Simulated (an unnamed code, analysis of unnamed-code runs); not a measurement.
# Te_P under the (001) surface of SrCd2P2: energy against depth, part 3 of 3

How does the energy of Te_P change with depth under the (001) face of SrCd2P2? Model: a cell of 40 host atoms with 1 P taken out and 1 Te put in, a symmetric slab with vacuum.

unnamed code; plane-wave PAW DFT, PBEsol; a slab with vacuum, neutral defects.

So far. Step 2 (The clean slab): On a dense mesh the slab's energy differs by 17 meV an atom, so the supercells take one more k-point along each vector. Step 3 (Does the supercell reconstruct?): Atoms end at most 0.03 Å from the small cell's positions, so the small cell's structure is at least a local minimum.

## 5. Energies and states

Level of this step: plane-wave PAW DFT, PBEsol, periodic cell with vacuum; single point of a neutral defect in a slab on the structure relaxed with PBEsol (unnamed code).

Single points on the relaxed structures give the energies, all at one sampling, and show where the defect's states lie.

Input file layer1_M1.point.pbesol/input.yaml:

```yaml
crystal:
  lattice:
    - [8.719044, 0.0, 0.0]
    - [4.359522, 7.550914, 0.0]
    - [0.0, 0.0, 26.0]
  atoms:
    - { symbol: Sr, position: [-0.00095319, 0.00072794, 0.3628683] }
    - { symbol: Sr, position: [0.00384749, -0.00171964, 0.63453975] }
[... 3 atom lines left out ...]
    - { symbol: Cd, position: [0.29448612, 0.35315644, 0.73070914] }
[... 15 atom lines left out ...]
    - { symbol: Sr, position: [0.49699655, -0.00163186, 0.63453418] }
[... 3 atom lines left out ...]
    - { symbol: Cd, position: [0.85170762, 0.35310232, 0.73071165] }
[... 3 atom lines left out ...]
    - { symbol: Te, position: [0.66603051, 0.16722722, 0.7289167] }
[... 5 atom lines left out ...]
    - { symbol: Cd, position: [0.85186802, 0.79559505, 0.73070631] }
[... 3 atom lines left out ...]
    - { symbol: P, position: [0.65920598, 0.67072683, 0.70929223] }
basis:
  ecutwfc: 420
  xc_grid: 2
hamiltonian:
  xc: pbesol
kpoints:
  mp_grid: { grid: [3, 3, 1] }
magnetization:
  spin_polarized: true
  initial_magnetization: 1
  spin_locking: { lock_magnetization: hard }
scf:
  occupations: { method: fermi_dirac, width: 0.01 }
  max_iter: 100
output:
  forces: true
  eigenvalues: true
  eigenstates: { localisation: true }
  populations: true
  write_density: true
  write_potential: true
  volumetric_format: npy
checkpoint:
  write: "../layer1_M1.point.pbesol.run"
  compress: false
  write_wavefunctions: false
  write_every: 100000
```

Command:

```console
$ dft run input.yaml --threads 8 --pin off --max-ram 18841MiB --backend cpu --events-out ev --progress --plain --runs-dir out
```

Numbers of over 12 decimals in the logs are rounded to 6 here.

The log of the run:

```text
[...]
Crystal: 40 atoms, lattice volume = 1711.756 Å³
Basis set: ecut = 420 eV, 33549 PW (Γ), exchange–correlation on 120×120×360 points (8 copies of the dense FFT grid, shifted against one another)
Bands: 296, of which v1, the nominal top of the filled ones, is band 246 counted from 1 (245 counted from 0)
Symmetry: 1 space group operations
[...]
k-points: 5 of 9 (time reversal used)
[...]
Starting moments: Σ|m| = 1 μB on 40 of 40 sites
[...]
SCF iter   1: F=—  HF=-176919.643023 eV  |F-HF|=—  |Δ(HF+E_count)|=         —  Δρ=1.64e-2 (↑1.64e-2 ↓1.59e-2)  dr2=5.64e1  dr2_m=7.82e-3  M=1.000 μB ∫|m|=1.000 μB  β_m=0.30  ethr=3.10e-3  ⟨swp⟩=11.2  Hψ=16158  notcnv=0  defer=218
[...]
SCF iter  18: F=-176904.752363 eV  HF=-176904.752363 eV  |F-HF|=1.84e-8  |Δ(HF+E_count)|=   2.92e-8  Δρ=4.73e-7 (↑4.55e-7 ↓4.73e-7)  dr2=4.70e-8  dr2_m=3.05e-11  M=1.000 μB ∫|m|=1.017 μB  ethr=2.04e-11  ⟨swp⟩=27.0  Hψ=30277  notcnv=0
SCF 1 converged in 18 iterations: F = -176904.752363 eV  dr2 = 4.70e-8
[...]
WARN: The output density's exchange-correlation potential varies sharply where the density is thin. Do not read a vacuum level from v_tot or v_xc, or from such a field of the output density. [...]
SCF converged after 18 iterations
[...]
the last check of whether an eigenvalue changes by more than its tolerance under the output density was not made (no_room)
Magnetization: 1.0000 μB (246.0000 up, 245.0000 down)
Absolute magnetization: 1.0212 μB (∫|ρ↑−ρ↓|, with the PAW one-centre terms)
[...]
Per-site moments (μB) at R_I (Å): [(0.00228414, 1.277198), (0.021476, 1.252437), (0.00334675, 1.058241), [... 37 left out ...]
Free energy (F): -176904.752363 eV
[...]
Internal energy: -176904.747712 eV  (E = F + TS)
E sigma→0 (E₀):  -176904.750038 eV
Entropy (-TS):   -0.004651 eV (-0.116 meV/atom)
Fermi energy:    4.420097 (↑ 4.714001, ↓ 3.785505) eV
[...]
--- Forces (eV/Å), atoms counted from 1 ---
  atom   1  Sr    -0.00101018     0.00008626     0.00021135
  atom   2  Sr    -0.00071926     0.00265556     0.00056005
  [... 3 atoms left out ...]
  atom   6  Cd    -0.01130523     0.00414078     0.00568043
  [... 3 atoms left out ...]
  atom  10  P     -0.00017756     0.00294020    -0.01169460
  [... 9 atoms left out ...]
  atom  20  P     -0.00347524    -0.00123444    -0.01257748
  [... 1 atom left out ...]
  atom  22  Sr     0.00142978     0.00081479     0.00034830
  [... 3 atoms left out ...]
  atom  26  Cd     0.00956638     0.00595861     0.00580759
  [... 3 atoms left out ...]
  atom  30  Te     0.00014809    -0.00020006    -0.02899140
  [... 1 atom left out ...]
  atom  32  Sr    -0.00138212    -0.00240027     0.00120846
  [... 3 atoms left out ...]
  atom  36  Cd     0.00050286    -0.00883905     0.00692961
  [... 3 atoms left out ...]
  atom  40  P      0.00256920    -0.00366366    -0.01245873
  max |Σ_I F_I| component: 8.65e-6 eV/Å
--- Band table (eV; the first three rows and the last of 10) ---
[...]
[... further k-points left out ...]
--- Löwdin populations: 40 sites ---
  site symbol       q [e]    m [muB]
     0     Sr      8.4858     0.0067
     1     Sr      8.4825     0.0098
  [... 3 atoms left out ...]
     5     Cd     18.8899     0.0205
  [... 3 atoms left out ...]
     9      P      6.4857     0.0213
  [... 9 atoms left out ...]
    19      P      6.4857     0.0213
  [... 1 atom left out ...]
    21     Sr      8.4825     0.0098
  [... 3 atoms left out ...]
    25     Cd     18.8899     0.0206
  [... 3 atoms left out ...]
    29     Te     17.0242     0.0036
  [... 1 atom left out ...]
    31     Sr      8.4825     0.0098
  [... 3 atoms left out ...]
    35     Cd     18.8900     0.0207
  [... 3 atoms left out ...]
    39      P      6.4857     0.0213
  spilling = 0.013393 (of n_electrons = 491.000000)
```

Run time: 4.4 min. Hardware: 8 threads of Arm Neoverse V2, shared host; peak memory 14 GiB; 35 min of CPU time.

The column dr2 measures how far the density is from self-consistency, as an energy; F and HF (Harris–Foulkes) agree once it is small.

From eigenstates.tsv, first k-point; energies on the run's zero. The participation number counts the atoms that a state is spread over, of 40; bands count from 0.

| spin | band | energy (eV) | occupation | participation | largest share on | share |
| --- | --- | --- | --- | --- | --- | --- |
| down | 239 | 2.695 | 1.00 | 21.8 | P38 | 0.08 |
| down | 240 | 2.698 | 1.00 | 24.1 | P28 | 0.08 |
| down | 241 | 3.047 | 1.00 | 20.3 | P39 | 0.08 |
| down | 242 | 3.047 | 1.00 | 20.3 | P9 | 0.08 |
| down | 243 | 3.438 | 1.00 | 14.9 | P17 | 0.11 |
| down | 244 | 3.438 | 1.00 | 14.9 | P17 | 0.11 |
| down | 245 | 4.126 | 0.00 | 27.0 | Cd6 | 0.07 |
| down | 246 | 4.286 | 0.00 | 18.1 | Cd14 | 0.09 |
| down | 247 | 4.511 | 0.00 | 20.3 | Sr12 | 0.07 |
| down | 248 | 4.653 | 0.00 | 26.8 | Cd3 | 0.05 |
| down | 249 | 4.694 | 0.00 | 25.0 | Sr32 | 0.07 |
| up | 245 | 4.072 | 1.00 | 25.7 | Cd16 | 0.07 |
| up | 246 | 4.247 | 1.00 | 18.3 | Cd14 | 0.09 |
| up | 247 | 4.426 | 1.00 | 20.1 | Cd16 | 0.08 |
| up | 248 | 4.608 | 1.00 | 27.9 | Cd13 | 0.05 |
| up | 249 | 4.623 | 1.00 | 23.7 | Sr32 | 0.08 |
| up | 250 | 4.624 | 1.00 | 23.7 | Sr22 | 0.07 |
| up | 251 | 4.774 | 0.00 | 26.0 | Cd23 | 0.08 |
| up | 252 | 4.794 | 0.00 | 24.9 | Cd33 | 0.08 |
| up | 253 | 4.794 | 0.00 | 25.0 | Cd13 | 0.09 |
| up | 254 | 5.041 | 0.00 | 30.0 | Cd16 | 0.08 |
| up | 255 | 5.077 | 0.00 | 16.2 | Cd16 | 0.19 |

Valence electrons by atom (Löwdin), nearest atoms first, with the excess over far atoms of the same element, which can also hold differences between inequivalent host sites (the log counts sites from 0):

```csv
atom,distance from the centre (Å),electrons,excess
Te30,0.50,17.024,-
Cd36,2.85,18.890,0.027
Cd26,2.86,18.890,0.027
Cd6,2.86,18.890,0.027
Sr2,3.21,8.482,-0.003
Sr22,3.21,8.482,-0.003
Sr32,3.22,8.483,-0.003
P20,4.35,6.486,-0.030
```

The atoms' spheres hold 0.37 of the 1 μB, none over 0.03 μB.

Spin density in the ca plane at fractional y = 0.166, through the centre, with atoms of Cd and P and Te within 0.45 Å of it.

Ten even steps from '0' (-0.12 × 1e-2 e/Å³) to '9' (1.37 × 1e-2 e/Å³), each cell a mean:
```
00111111111111111111222211111000000000000000
01111111111112211112222221111000000000000000
01111111111112211112222221111000000000000000
00011111111112211111111111110000000000000000
00000000111112221111110000000000000000000000
00111111111112222211111111110000000000000000
11111221111321222211111100111000000000000000
11111332111541222211111100111000000000000000
01111221111221222211111111111000000000000000
00111111111112222211110011110000000000000000
00000000011112221111110000000000000000000000
00111111111112211111111111110000000000000000
01111111111112211112222221111000000000000000
01111111111112211112222221111000000000000000
00111111111111111111122211111000000000000000
00000000001111111111111111100000000000000000
00011111011112221111001122110000000000000000
01111321111211222111001246311000000000000000
11111442101431222111000149521000000000000000
11111442101331222111001149521000000000000000
01111221111112222111001245311000000000000000
00001110011112221111001121110000000000000000
00001100001111111111111111100000000000000000
```
Columns run along c (16.0 Å, from fractional 0.38 to 1.00 of the cell), rows up along a (8.7 Å). Atoms in or near the plane, at fractional coordinates: Cd at (0.54, 0.17), P at (0.43, 0.17), P at (0.71, 0.17), Cd at (0.54, 0.67), P at (0.43, 0.67), Te at (0.73, 0.67).

Valence density in the ca plane at fractional y = 0.166, through the centre, with atoms of Cd and P and Te within 0.45 Å of it. It is the smooth field of the valence electrons, not physical close to the nuclei.

Values in e/Å³, 12 rows by 16 columns, each cell a mean:
```
 0  0  0  0  0  0  0  0  0  0  0  0  0  0  0  0
 0  0  0  0  0  0  0  0  0  0  0  0  0  0  0  0
 0  0  0  0  1  0  0  0  0  1  0  0  0  0  0  0
 0  0  0  4 11  0  0  0  4  7  0  0  0  0  0  0
 0  1  0  3  7  0  0  0  2  4  0  0  0  0  0  0
 0  0  0  0  0  0  0  0  0  0  0  0  0  0  0  0
 0  0  0  0  0  0  0  0  0  0  0  0  0  0  0  0
 0  0  0  0  0  0  0  0  0  0  0  0  0  0  0  0
 0  0  0  0  1  0  0  0  0  0  0  0  0  0  0  0
 0  0  0  4 11  0  0  0  0  0  0  0  0  0  0  0
 0  1  0  3  7  0  0  0  1  0  0  0  0  0  0  0
 0  0  0  0  0  0  0  0  0  0  0  0  0  0  0  0
```
Columns run along c (16.0 Å, from fractional 0.38 to 1.00 of the cell), rows up along a (8.7 Å). Atoms in or near the plane, at fractional coordinates: Cd at (0.54, 0.17), P at (0.43, 0.17), P at (0.71, 0.17), Cd at (0.54, 0.67), P at (0.43, 0.67), Te at (0.73, 0.67).

Electrostatic potential energy in the ca plane at fractional y = 0.166, through the centre, with atoms of Cd and P and Te within 0.45 Å of it. With pseudopotentials it is smooth inside the atoms' cores, unlike the true potential.

Ten even steps from '0' (-33 eV) to '9' (8 eV), each cell a mean:
```
88999989999999998888899999999999999999999999
88999888999999988878899999999999999999999999
88999889999999998888899999999999999999999999
89999999999999999888999988999999999999999999
99888899987778999999998766789999999999999999
98633589864346899999997556469999999999999999
97200068742124799999985699758999999999999999
97100058731013799999985799847999999999999999
98300168842124799999985599658999999999999999
98743689875447899999997545479999999999999999
99988899998788999999999877899999999999999999
89999999999999999888899999999999999999999999
88999889999999998878899999999999999999999999
88999888999999988878899999999999999999999999
89999999999999998888899999999999999999999999
99998999998889999989999889999999999999999999
99866789976567999999987568999999999999999999
98410278853225899999972004899999999999999999
97100058731013799999840001799999999999999999
97100058741013799999950002799999999999999999
98510379853235899999973015899999999999999999
99877899986668999999998778999999999999999999
99999999999899999888999999999999999999999999
```
Columns run along c (16.0 Å, from fractional 0.38 to 1.00 of the cell; values clipped at the 3rd and 97th percentile), rows up along a (8.7 Å). Atoms in or near the plane, at fractional coordinates: Cd at (0.54, 0.17), P at (0.43, 0.17), P at (0.71, 0.17), Cd at (0.54, 0.67), P at (0.43, 0.67), Te at (0.73, 0.67).

Against the clean slab and P (black phosphorus) and Te (trigonal tellurium):

| layer | depth (Å) | total moment (μB) | formation energy (eV) | against the deepest layer (eV) |
| --- | --- | --- | --- | --- |
| 1 | 0.50 | 1 | 0.21 | -0.39 |
| 2 | 4.19 | 1 | 0.60 | 0.00 |

## 6. Summary of results

| Item | Value |
| --- | --- |
| highest less deepest of the layers obtained (PBEsol) | -0.39 eV |
| layer of the lowest energy (PBEsol) | 1 |

Under PBEsol Te_P is 0.39 eV lower in layer 1 than in layer 2, 4.2 Å down, so it segregates to the surface. At 600 K the Boltzmann factor between the best layer and the deepest is about 1951 a site, entropy of vibration left out. In layer 1 and 2 the held moment leaves filled levels above empty ones of the other spin, so that state is a constrained one and its energy an upper bound. The clean slab's gap at this sampling is 0.74 eV. Limits: neutral states alone; one site a layer, which need not be the same crystallographic site in every layer, at most four layers; one defect on one side of the slab, 8.7 Å from its images and with no dipole correction; the deepest layer of so thin a slab is not yet bulk, and the thickness was not varied; the in-plane lattice is the database's, not relaxed here; no adsorbates, no temperature.

[Logs are printed without paths, hosts, clocks, repeated set-up lines and the standing remarks that a program may print on its own settings, such as how far it seeks lower states.]

[Hosts, paths, dates, database ids (printed as entryN), source tags and the programs' standing remarks are cut or masked in the printed files.]

[Maps of the electrostatic potential energy from the unnamed code leave out the sawtooth potential of an applied field or a dipole correction, so their vacuum need not be flat.]
